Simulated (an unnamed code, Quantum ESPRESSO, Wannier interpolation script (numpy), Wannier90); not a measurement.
# CrTe2: intrinsic Hall effects

Aim: the intrinsic anomalous Hall and Nernst conductivities of CrTe2, and how far they are converged.

Main program and level: unnamed code; PBE with U = 3.5 eV on Cr, plane waves, spinors with spin–orbit coupling; Wannier interpolation.

**1. Set-up**

The structure is trigonal, space group P-3m1 (No. 164). Conventional cell: a = 3.863 Å, b = 3.863 Å, c = 6.200 Å, α = 90.00°, β = 90.00°, γ = 120.00°. Nearest to Cr lie 6 Te at 2.71 Å. Nearest to Te lie 3 Cr at 2.71 Å. Farther neighbours and most contacts between anions are not listed.

The cell is taken from the Materials Project. The cell comes from a database of computed structures and need not be a phase that has been made.

**2. SCF on spinors**

Without spin–orbit coupling the anomalous Hall conductivity of a collinear magnet vanishes, so the run uses two-component states. It also sets the energy scale for the windows of the Wannier step. With the coupling on, the direction of the moments lowers the symmetry and decides which components may be finite. A path through the zone is solved too, as a test for the model.

Starting order: parallel moments, majority spin along (0.00, 0.00, 1.00).

input.yaml

```yaml
crystal:
  lattice:
    - [3.8632595901, 0.0, 0.0]
    - [-1.9316297951, 3.3456809465, 0.0]
    - [0.0, 0.0, 6.1995532122]
  atoms:
    - { symbol: Cr, position: [0.0, 0.0, 0.5], spin: 3.0, spin_axis: [0.0, 0.0, 1.0] }
    - { symbol: Te, position: [0.33333333, 0.66666667, 0.25212453] }
    - { symbol: Te, position: [0.66666667, 0.33333333, 0.74787547] }
kpoints:
  mp_grid: { grid: [5, 5, 3] }
  band_path:
    path:
      - [0.0, 0.0, 0.0]
      - [0.5, 0.0, 0.0]
      - [0.3333333333, 0.3333333333, 0.0]
      - [0.0, 0.0, 0.0]
      - [0.0, 0.0, 0.5]
      - [0.5, 0.0, 0.5]
    npoints: 15
scf:
  occupations: { method: fermi_dirac, width: 0.05 }
  n_extra_bands: 12
  max_iter: 120
hamiltonian:
  xc: pbe
  pseudopotentials: { kind: nc_fr }
  hubbard: { sites: [{ species: Cr, l: d, u_eff: 3.5 }] }
magnetization:
  noncollinear: true
  spin_orbit: true
basis:
  ecutwfc: 900.0
output:
  write_bands: true
  eigenvalues: true
checkpoint:
  write: ck
```

On the command line:

```console
$ dft run input.yaml --threads 4 --pin off --max-ram 9216MiB --backend cpu --events-out ev --progress --plain --runs-dir out
```

Numbers of over 12 decimals in the logs are rounded to 6 here.

Log:

```text
Warning: basis.ecutwfc = 900 eV is below the records' recommended 1278.935154 eV, and the density's cutoff is lower with it unless basis.ecutrho_ratio is high enough to keep the records' density cutoff: compare with a run at a higher cutoff
scf.n_extra_bands = 12 over 46 filled bands (N_el = 46.0): the run solves 58 bands
Engine: dft, aarch64-unknown-linux-gnu
Pseudopotentials: kind: nc_fr
Pseudopotential: Cr, nc_fr, valence charge 14, recommended cutoff 1278.935154 eV (normal), Cr.nc_fr.paw (PseudoDojo's, or run here from an input of PseudoDojo's: the run reads no file of this project's for it)
Pseudopotential: Te, nc_fr, valence charge 16, recommended cutoff 1088.45545 eV (normal), Te.nc_fr.paw (PseudoDojo's, or run here from an input of PseudoDojo's: the run reads no file of this project's for it)
Functional definition: PBE
  parameter kappa = 0.804
  parameter beta = 0.066725
  exchange = pbe_x(kappa = kappa, mu = beta*pi^2/3)
  correlation = pbe_c(beta = beta)
Crystal: 3 atoms, lattice volume = 80.131 Å³
Basis set: ecut = 900 eV, 4927 PW (Γ)
Bands: 58, of which v1, the nominal top of the filled ones, is band 46 counted from 1 (45 counted from 0)
Symmetry: 6 space group operations + 6 with time reversal
Magnetic group: BNS 164.89 (UNI 1319), of the structure as read, at distance tolerance 4.3e-5 Å
k-points: 12 of 75 (time reversal used)
Projection manifold: j_resolved (fully-relativistic pseudo-atomic orbitals)
Non-local potential: Cr, projectors of the file, l = 0: 2, l = 1: 4, l = 2: 4
Non-local potential: Te, projectors of the file, l = 0: 2, l = 1: 4, l = 2: 4, l = 3: 4
Initial density: superposition of atomic densities (chi_scale 0.1, normalization cell)
Starting moments: Σ|m| = 3 μB on 1 of 3 sites
Initial wavefunctions: pseudopotential atomic-orbital guess
Functional: x = pbe(κ = 0.804, μ = 0.219515), c = pbe(β = 0.066725)
SCF iter   1: F=—  HF=-8119.806689 eV  |F-HF|=—  |Δ(HF+E_count)|=         —  Δρ=8.61e-2  dr2=7.21e0  dr2_m=1.01e0  ethr=3.10e-3  |M|=2.37e0 ∫|m|=3.60e0 μB  |m|>n=0.0e0 m-floor=0.0e0 τ_xc=0.0e0 mc-row=0.0e0  β_m=1.00  ⟨swp⟩=9.1  Hψ=3594  notcnv=0  defer=14
preconditioner: auto → Kerker (q_TF=auto, 2.487 Å⁻¹)  [metal: Δε(μ)=0.009 eV  Ē_g=8.201 eV  σ=0.050 eV  W_gap=0.04  n_scr=22 (ndim 8)  ℏωp=17.6 eV  f_vac=0.011  D(μ)=2.44/eV (n_scr^D=22)]
spin=Noncollinear: Kerker preconditioning applied to the charge; magnetization (m_x, m_y, m_z) channels mix plain (no charge-response kernel on spin).
SCF iter   2: F=—  HF=-8119.433611 eV  |F-HF|=—  |Δ(HF+E_count)|=   3.73e-1  Δρ=4.21e-2  dr2=3.29e-1  dr2_m=3.25e-1  ethr=3.10e-3  |M|=2.74e0 ∫|m|=4.30e0 μB  |m|>n=0.0e0 m-floor=0.0e0 τ_xc=1.2e-3 mc-row=0.0e0  β_m=1.00  ⟨swp⟩=3.8  Hψ=1567  notcnv=0  defer=42
preconditioner: auto → Resta (q_TF=auto, 2.487 Å⁻¹)  ε∞=5.9  [insulator: Δε(μ)=0.119 eV  Ē_g=7.964 eV  σ=0.050 eV  W_gap=0.53  n_scr=22 (ndim 8)  ℏωp=17.6 eV  f_vac=0.013  D(μ)=1.42/eV (n_scr^D=2)  ε∞_Penn≈5.9]
spin=Noncollinear: Resta preconditioning applied to the charge; magnetization (m_x, m_y, m_z) channels mix plain (no charge-response kernel on spin).
SCF iter   3: F=—  HF=-8119.634074 eV  |F-HF|=—  |Δ(HF+E_count)|=   2.00e-1  Δρ=1.72e-2  dr2=1.83e-1  dr2_m=2.97e-2  ethr=7.15e-4  |M|=2.79e0 ∫|m|=4.53e0 μB  |m|>n=0.0e0 m-floor=0.0e0 τ_xc=3.7e-3 mc-row=0.0e0  β_m=1.00  ⟨swp⟩=3.1  Hψ=1058  notcnv=0  defer=40
SCF iter   4: F=—  HF=-8119.681532 eV  |F-HF|=—  |Δ(HF+E_count)|=   4.75e-2  Δρ=9.25e-3  dr2=7.16e-2  dr2_m=1.53e-3  ethr=3.98e-4  |M|=2.76e0 ∫|m|=4.55e0 μB  |m|>n=0.0e0 m-floor=0.0e0 τ_xc=6.7e-3 mc-row=0.0e0  β_m=0.30  ⟨swp⟩=3.8  Hψ=1262  notcnv=0  defer=40
Mixer restart at iter 4: flushing history
spin-set hold released at iteration 4 (site moments contracting): the magnetisation degrees of freedom join the quasi-Newton model from the next iteration; the mixer history was flushed
SCF iter   5: F=—  HF=-8119.697892 eV  |F-HF|=—  |Δ(HF+E_count)|=   1.64e-2  Δρ=2.46e-3  dr2=4.49e-3  dr2_m=1.11e-3  ethr=1.56e-4  |M|=2.79e0 ∫|m|=4.59e0 μB  |m|>n=0.0e0 m-floor=0.0e0 τ_xc=8.7e-3 mc-row=0.0e0  β_m=0.41  ⟨swp⟩=3.0  Hψ=1183  notcnv=0  defer=40
SCF iter   6: F=—  HF=-8119.717152 eV  |F-HF|=—  |Δ(HF+E_count)|=   1.93e-2  Δρ=1.68e-3  dr2=2.15e-3  dr2_m=5.32e-4  ethr=9.76e-6  |M|=2.79e0 ∫|m|=4.60e0 μB  |m|>n=0.0e0 m-floor=0.0e0 τ_xc=1.2e-2 mc-row=0.0e0  β_m=0.70  ⟨swp⟩=1.9  Hψ=904  notcnv=0  defer=37
SCF iter   7: F=—  HF=-8119.727228 eV  |F-HF|=—  |Δ(HF+E_count)|=   1.01e-2  Δρ=3.54e-4  dr2=1.32e-4  dr2_m=1.76e-5  ethr=4.67e-6  |M|=2.79e0 ∫|m|=4.62e0 μB  |m|>n=0.0e0 m-floor=0.0e0 τ_xc=1.9e-2 mc-row=0.0e0  β_m=0.85  ⟨swp⟩=2.2  Hψ=938  notcnv=0  defer=37
SCF iter   8: F=—  HF=-8119.727374 eV  |F-HF|=—  |Δ(HF+E_count)|=   1.46e-4  Δρ=1.09e-4  dr2=1.52e-5  dr2_m=2.46e-6  ethr=2.88e-7  |M|=2.79e0 ∫|m|=4.63e0 μB  |m|>n=0.0e0 m-floor=0.0e0 τ_xc=2.2e-2 mc-row=0.0e0  β_m=0.92  ⟨swp⟩=2.2  Hψ=1024  notcnv=0  defer=37
SCF iter   9: F=—  HF=-8119.727638 eV  |F-HF|=—  |Δ(HF+E_count)|=   2.64e-4  Δρ=3.97e-5  dr2=1.28e-6  dr2_m=5.90e-7  ethr=3.30e-8  |M|=2.79e0 ∫|m|=4.63e0 μB  |m|>n=0.0e0 m-floor=0.0e0 τ_xc=2.4e-2 mc-row=0.0e0  β_m=0.96  ⟨swp⟩=2.2  Hψ=1118  notcnv=0  defer=37
SCF iter  10: F=—  HF=-8119.727640 eV  |F-HF|=—  |Δ(HF+E_count)|=   2.12e-6  Δρ=2.25e-5  dr2=2.62e-7  dr2_m=1.27e-7  ethr=2.77e-9  |M|=2.79e0 ∫|m|=4.63e0 μB  |m|>n=0.0e0 m-floor=0.0e0 τ_xc=2.5e-2 mc-row=0.0e0  β_m=0.98  ⟨swp⟩=2.4  Hψ=1233  notcnv=0  defer=37
SCF iter  11: F=—  HF=-8119.727640 eV  |F-HF|=—  |Δ(HF+E_count)|=   2.79e-7  Δρ=1.03e-5  dr2=4.42e-8  dr2_m=3.98e-8  ethr=2.17e-10  |M|=2.79e0 ∫|m|=4.63e0 μB  |m|>n=0.0e0 m-floor=0.0e0 τ_xc=2.6e-2 mc-row=0.0e0  β_m=0.99  ⟨swp⟩=13.0  Hψ=2951  notcnv=0
SCF iter  12: F=-8119.727640 eV  HF=-8119.727640 eV  |F-HF|=9.76e-9  |Δ(HF+E_count)|=   1.48e-7  Δρ=3.96e-6  dr2=2.96e-9  dr2_m=6.57e-9  ethr=9.60e-11  |M|=2.79e0 ∫|m|=4.63e0 μB  |m|>n=0.0e0 m-floor=0.0e0 τ_xc=2.6e-2 mc-row=0.0e0  ⟨swp⟩=3.6  Hψ=1871  notcnv=0
SCF 1 converged in 12 iterations: F = -8119.727640 eV  dr2 = 2.96e-9
NSCF: frozen V_eff on 76 k-points
SCF converged after 12 iterations
Magnetization: |M| = 2.7921 μB,  M = (+0.0000, +0.0000, +2.7921) μB
Absolute magnetization: 4.6283 μB (∫|m|)
  site 0: m = (+0.0000, -0.0000, +3.4039) μB, |m| = 3.4039 μB  (R = 1.12 Å)
  site 1: m = (+0.0000, +0.0000, -0.2694) μB, |m| = 0.2694 μB  (R = 1.12 Å)
  site 2: m = (+0.0000, +0.0000, -0.2694) μB, |m| = 0.2694 μB  (R = 1.12 Å)
Free energy (F): -8119.727640 eV
Harris-Foulkes:  -8119.727640 eV  (|F-HF|=9.76e-9)
Internal energy: -8119.716284 eV  (E = F + TS)
E sigma→0 (E₀):  -8119.721962 eV
Entropy (-TS):   -0.011356 eV (-3.785 meV/atom)
Fermi energy:    9.879315 eV
--- Per-component energies (eV) ---
  E_band       = -738.848537
  E_kinetic    = 4160.812093
  E_local      = -6529.331186  (includes V_loc(G=0)·N_el)
  E_nonlocal   = -1782.628445
  E_hartree    = 2303.146874
  E_xc         = -1697.506671
  E_vxc        = -1188.733318  (∫ρ·V_xc dr)
  E_hubbard    = 1.702146  (on-site DFT+U / exact-exchange correction)
  E_vhub       = -5.263895  (the Hubbard potential's part of the band-sum identity)
  E_ewald      = -4575.911095
  E_smearing   = -0.011356  (= −TS)
  E_closure    = -0.000000  (closes the sum)
  Σ components = -8119.727640   (vs F -8119.727640, Δ=0.00e0)
--- Hubbard shell moments (per corrected site; Tr N, ν in electrons; μ in μ_B) ---
  shell 0: Tr N=4.9532  μ_S=(-0.0000, -0.0000, +3.7374)  μ_L=(-0.0000, +0.0000, +0.0127)  μ=(-0.0000, +0.0000, +3.7501)  ν=0.0469 along (+0.000, +0.000, +1.000)
--- Band table (eV; the first three rows and the last of 12) ---
  k-point 0: bands = [... 42 lower, 10.3511, 11.1788, 11.4398, 11.4835, 11.6820, 12.0483, 12.5654, 13.3491, ... 8 higher]
  k-point 1: bands = [... 42 lower, 9.6195, 10.4428, 10.6200, 10.9580, 11.2286, 12.3360, 12.8772, 13.3753, ... 8 higher]
  k-point 2: bands = [... 42 lower, 9.1182, 9.9638, 10.0782, 10.5285, 10.6599, 12.0341, 12.4426, 13.1899, ... 8 higher]
  k-point 11: bands = [... 42 lower, 7.9967, 8.2536, 8.8274, 8.9461, 9.3283, 11.2817, 11.9963, 13.3960, ... 8 higher]
Occupation matrices written to <dir>
```

The job ended after 56 s (4 threads of Arm Neoverse V1, shared host; peak memory 2.2 GiB).

Numbers from this step:

| Item | Value |
| --- | --- |
| Fermi energy | 9.879 eV |
| magnetization | 2.792 μB |

Spin moment about the atom, smooth weight 0.5 Å wide by atom:

```
atom  x (μB)  y (μB)  z (μB)  size
 Cr1    0.00    0.00    3.13  3.13
 Te2    0.00    0.00   -0.20  0.20
 Te3    0.00    0.00   -0.20  0.20
```

The run ends ferromagnetic, in the typed pattern.

The cutoff lies under the one recommended for these potentials, to save time; total energies need not be converged at it.

**3. Overlaps and projections**

Hall sums need up to millions of k-points, far too many to solve directly. Wannier functions carry the Hamiltonian from a coarse mesh to any point. States in the frozen window are kept exactly on the mesh, and the wide outer window gives the s and p orbitals states to project on.

Trial orbitals: Cr 4s, Cr 3d, Te 5s and Te 5p (28 spinor functions). The windows are counted from the Fermi energy of the run before: outer to 11.8 eV above it, frozen to 2.0 eV.

input.yaml, the sections that differ from step 2:

```yaml
kpoints:
  mp_grid: { grid: [5, 5, 3] }
checkpoint:
  read: ck
  post_process_only: true
output:
  wannier:
    kmesh: [4, 4, 3]
    projections:
      - { species: Cr, l: s, shell: 4 }
      - { species: Cr, l: d, shell: 3 }
      - { species: Te, l: s, shell: 5 }
      - { species: Te, l: p, shell: 5 }
    seedname: w
    disentanglement:
      window: [-2.5, 21.69]
      frozen_window: [-2.5, 11.88]
      conv_tol: 1.0e-07
      mix: 1.0
    minimise: true
    conv_tol: 1.0e-05
    max_iter: 1500
    write_tb: true
    ahc: { kmesh: [12, 12, 9], sigma_tolerance_s_per_cm: 50.0 }
# crystal, scf, hamiltonian, magnetization, basis: as in step 2
```

Log:

```text
[...]
davidson cushion auto → off  (block headroom 12 ≥ Hubbard manifold empty extent 5; pin scf.eigensolver.cushion to override)
Crystal: 3 atoms, lattice volume = 80.131 Å³
Basis set: ecut = 900 eV, 4927 PW (Γ)
Bands: 58, of which v1, the nominal top of the filled ones, is band 46 counted from 1 (45 counted from 0)
Symmetry: 6 space group operations + 6 with time reversal
[...]
k-points: 12 of 75 (time reversal used)
Projection manifold: j_resolved (fully-relativistic pseudo-atomic orbitals)
[...]
Stability of the state it starts from, as read at its close in the noncollinear treatment: not read negative (Ritz values of 1 − χ₀K, real part plus size of imaginary part, from 0.36 to 0.81, by its mixing steps under the symmetry group of the SCF that read it)
Starting moments: Σ|m| = 3 μB on 1 of 3 sites; this step starts from the density that it was given
[...]
NSCF: frozen V_eff on 12 k-points
SCF 1: post-processed at a frozen density
[...]
WARN: eigensolver did not converge (k=1): 2 band(s) unlocked after 20 sweeps at ethr=2.11e-12 eV (storage-precision floor; scheduled 1.00e-12 eV) (lowest unlocked band 56, counted from 0; max residual 1.14e-3 eV among the unlocked bands, 1.14e-3 eV over every band; other slots of this pass that fall short are told together in one closing line; warning suppressed until the next SCF loop or pass starts)
WARN: eigensolver did not converge in 6 slots of this pass, the one above among them; of largest residual over every band (k=8): 2 band(s) unlocked (lowest unlocked band 56, counted from 0; max residual 1.39e-2 eV among the unlocked bands, 1.39e-2 eV over every band); of lowest unlocked band (k=1): band 56
the Wannier pass solved 11 of the 48 points of its mesh, and has the states at the others by symmetry: states obtained by the crystal's operations at points that were solved too leave a residual of 4.00e-13 eV (read by the count's bands and the next), within 8.33e-6 eV
[...]
post-processed at a frozen density (a non-self-consistent diagonalisation pass)
Frozen density: held to its close (this run's Kohn–Sham map moves it by 1.002 times the closing residual that it is held to, a close tighter than 2.5e-8 e/Å³ being held as that figure; up to 4 times is held)
Magnetization: |M| = 2.7921 μB,  M = (-0.0000, +0.0000, +2.7921) μB
Absolute magnetization: 4.6283 μB (∫|m|)
  site 0: m = (+0.0000, -0.0000, +3.4039) μB, |m| = 3.4039 μB  (R = 1.12 Å)
  site 1: m = (+0.0000, -0.0000, -0.2694) μB, |m| = 0.2694 μB  (R = 1.12 Å)
  site 2: m = (+0.0000, +0.0000, -0.2694) μB, |m| = 0.2694 μB  (R = 1.12 Å)
Free energy (F): -8119.727640 eV
[...]
Internal energy: -8119.716284 eV  (E = F + TS)
E sigma→0 (E₀):  -8119.721962 eV
Entropy (-TS):   -0.011356 eV (-3.785 meV/atom)
Fermi energy:    9.879315 eV
[...]
--- Hubbard shell moments (per corrected site; Tr N, ν in electrons; μ in μ_B) ---
  shell 0: Tr N=4.9532  μ_S=(-0.0000, +0.0000, +3.7374)  μ_L=(-0.0000, +0.0000, +0.0127)  μ=(-0.0000, +0.0000, +3.7501)  ν=0.0469 along (-0.000, -0.000, +1.000)
--- Band table (eV; the first three rows and the last of 12) ---
  k-point 0: bands = [... 42 lower, 10.3511, 11.1788, 11.4398, 11.4835, 11.6820, 12.0483, 12.5654, 13.3491, ... 8 higher]
  k-point 1: bands = [... 42 lower, 9.6195, 10.4428, 10.6200, 10.9580, 11.2286, 12.3360, 12.8772, 13.3753, ... 8 higher]
  k-point 2: bands = [... 42 lower, 9.1182, 9.9638, 10.0782, 10.5285, 10.6599, 12.0341, 12.4426, 13.1899, ... 8 higher]
  k-point 11: bands = [... 42 lower, 7.9967, 8.2536, 8.8274, 8.9461, 9.3283, 11.2817, 11.9963, 13.3960, ... 8 higher]
Wannier search: line search 1 of at most 1500: gauge-dependent spread (as the search counts it) 13.3043677 Å², largest recent change 3.2e0 Å² and fall left 2.8e-2 Å² against conv_tol 1.0e-5 Å², 0 stops escaped
WARN: <dir> 878 periodic images of 878 elements of H(R) lie 4.88e-4 to 1.95e-3 Å beyond their element's nearest image, near the 9.77e-4 Å window within which an element is shared among its images; whether they share it moves the interpolated H(k) by 1.7e-1 eV (Frobenius norm, root mean square over the Brillouin zone); at the model's own mesh points H(k) does not change
```

Elapsed: 86 s, on 4 threads; peak memory 1.5 GiB; 5.6 min of CPU time.

Numbers from this step:

```
gauge-invariant spread                         : 37.65 Å²
total spread                                   : 45.51 Å²
line searches of the spread                    : 56
subspace iterations                            : 57
mean miss of frozen states between mesh points : 0.01082 eV
```

w.ahc.toml

```text
mesh = [12, 12, 9]
sigma_tolerance_s_per_cm = 50.0
# the errors of sigma are of its sum over the zone: they say nothing of the Wannier model that is summed
dis_n_iter = 57
dis_converged = true
minimise_n_iter = 56
minimise_converged = true
minimise_end = "settled"
b_vectors_match_mmn = true
fermi_source = "both-meshes"

[[fermi]]
fermi_ev = 9.8738
sigma_source = "wannier-interpolation"
sigma_s_per_cm = [-32.0726, -19.2875, -59.3855]

[fermi.scan]
fermi_ev = 9.8738
bz_sum = "stratified"
sigma_s_per_cm = [-32.0726, -19.2875, -59.3855]
sigma_error_s_per_cm = [26.0859, 11.4339, 10.9213]
stratified_sigma_s_per_cm = [-32.0726, -19.2875, -59.3855]
stratified_standard_error_s_per_cm = [26.0859, 11.4339, 10.9213]
near_crossing_error_s_per_cm = 46.0817
filled_states_min_max = [13, 19]
cells_refined = 28

[fermi.scan.terms_ang2]
omega_bar = [0.0000, 0.0000, 0.0312]
d_a = [-0.0021, -0.0002, 0.0000]
d_d = [0.1077, 0.0637, 0.1642]
```

The run warns that some states missed the solver's threshold; the test on the path below shows whether that reached the model.

(Continued in part 2 of 2.)

[Logs and program files are shortened in this print: banners, set-up blocks, solver, clock and traceback lines can be left out without a mark of their own.]

[Logs are printed without paths, hosts, clocks, repeated set-up lines and the standing remarks that a program may print on its own settings, such as how far it seeks lower states.]

[Hosts, paths, dates, database ids (printed as entryN), source tags and the programs' standing remarks are cut or masked in the printed files.]

[Where a cell is said to come from a database of computed structures, the database is the Materials Project.]

[Lattice constants of own cells that a recipe calls measured were typed without a cited source.]

[This study's Quantum ESPRESSO runs used version 7.5.]
